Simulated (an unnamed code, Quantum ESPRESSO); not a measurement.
## CdS (Hawleyite): vibrational entropy S against temperature, fitted and tested on a withheld row

System: CdS (Hawleyite), 1 Cd and 1 S in the cell, space group F-43m. Cell as run: a = 4.074, b = 4.074, c = 4.074 Å, angles 60.0, 60.0, 60.0°, 2 atoms.

Method: DFT LDA, scalar-relativistic, plane waves, GBRV ultrasoft pseudopotentials (Quantum ESPRESSO 7.5). Settings shared by all rows: cutoff 40 Ry, 8×8×8 k-mesh, fixed occupations, 4×4×4 q-mesh, acoustic sum rule “crystal”, DOS mesh 14×14×14. QE GBRV and the unnamed code, PseudoDojo differ by 1.9 cm⁻¹ in the root mean square and by 2.7 cm⁻¹ at most, 0.9 % of the highest mode compared (acoustic modes at Γ left out; ph.x's values are those before the sum rule); the two use different potentials, and the cell was not relaxed for the second set. These are harmonic frequencies at zero temperature: anharmonic shifts and linewidths and thermal expansion are left out. The unnamed code's log warns that force constants on this k mesh are to be taken as unconverged, an error that the frequencies of both programs share.

Harmonic thermodynamic functions per atom, summed over the density of states scaled to three modes an atom; melting is ignored.

The table, with one value held back:

```
temperature (K)  vibrational entropy S (J/mol-atom/K)
              0                                  0.00
             50                                  6.48
            100                                 14.45
            200                                 27.01
            300                                 35.98
            400                                     ?
            500                                 48.08
            600                                 52.52
            700                                 56.30
            800                                 59.58
            900                                 62.49
           1000                                 65.10
```

**Question.** Choose a law, fit it, and give the withheld vibrational entropy S (temperature = 400 K).

**Law.** At high temperature the harmonic entropy is S = 3R [ln(T/θ₀) + 1] + b/T², with kθ₀ the geometric mean of ħω, so S − 3R ln T is a straight line in 1/T² (3R = 24.943 J/(mol K), T in K). Only rows from 300 K up are used. In symbols, S − 3R ln T = c0 + c1 (10⁴/T²), with vibrational entropy S in J/mol-atom/K.

**Fit.** Least squares on 7 rows: the means are 0.0338953 for 10⁴/T² and -106.988 for S − 3R ln T; the sums about the means are Sxx = 0.00758787 and Sxy = 0.068481. So c1 = Sxy/Sxx = 9.0251 and c0 = -106.988 − c1 × 0.0338953 = -107.294.

```
temperature (K)    10⁴/T²  S − 3R ln T  computed     fit  computed − fit
            300   0.11111    -106.2917     35.98  35.981          -0.001
            500      0.04    -106.9335     48.08  48.080           0.000
            600  0.027778    -107.0412     52.52  52.518           0.002
            700  0.020408    -107.1062     56.30  56.296           0.004
            800  0.015625    -107.1569     59.58  59.584          -0.004
            900  0.012346    -107.1849     62.49  62.492          -0.002
           1000      0.01    -107.2029     65.10  65.099           0.001
```

The intercept is 3R (1 − ln θ₀), so θ₀ = exp(1 − c0/3R) = 201 K, or 139 cm⁻¹.

**Prediction.** At temperature = 400 K, 10⁴/T² = 0.0625, the fit gives S − 3R ln T = -106.7299, so the law predicts 42.718 J/mol-atom/K. The computed value is 42.72 J/mol-atom/K, within one unit of its last digit of the prediction. The row lies between fitted rows, so this is an interpolation.

Measured cost of this study's runs, whether or not they are used above (LDA, CdS, 2 atoms, k-mesh 8×8×8, cutoff 40 Ry), on shared hosts:

| program | run | q-mesh | hardware | wall time |
| --- | --- | --- | --- | --- |
| Quantum ESPRESSO's pw.x | SCF | – | 4 MPI ranks of Intel Xeon 6975P-C (Granite Rapids) | 6 s |
| Quantum ESPRESSO's ph.x | phonons by linear response | 4×4×4 | 4 MPI ranks of Intel Xeon 6975P-C (Granite Rapids) | 28 min |
| Quantum ESPRESSO's matdyn.x | phonon density of states | 4×4×4 | 1 thread of Intel Xeon 6975P-C (Granite Rapids) | 2.8 s |

Each time is that of one step. Some steps read the files of earlier runs, which need not all be listed here.

[Host names and launcher messages were left out of these logs when they were recorded.]

[Logs are printed without paths, hosts, clocks, repeated set-up lines and the standing remarks that a program may print on its own settings, such as how far it seeks lower states.]

[Hosts, paths, dates, database ids (printed as entryN), source tags and the programs' standing remarks are cut or masked in the printed files.]
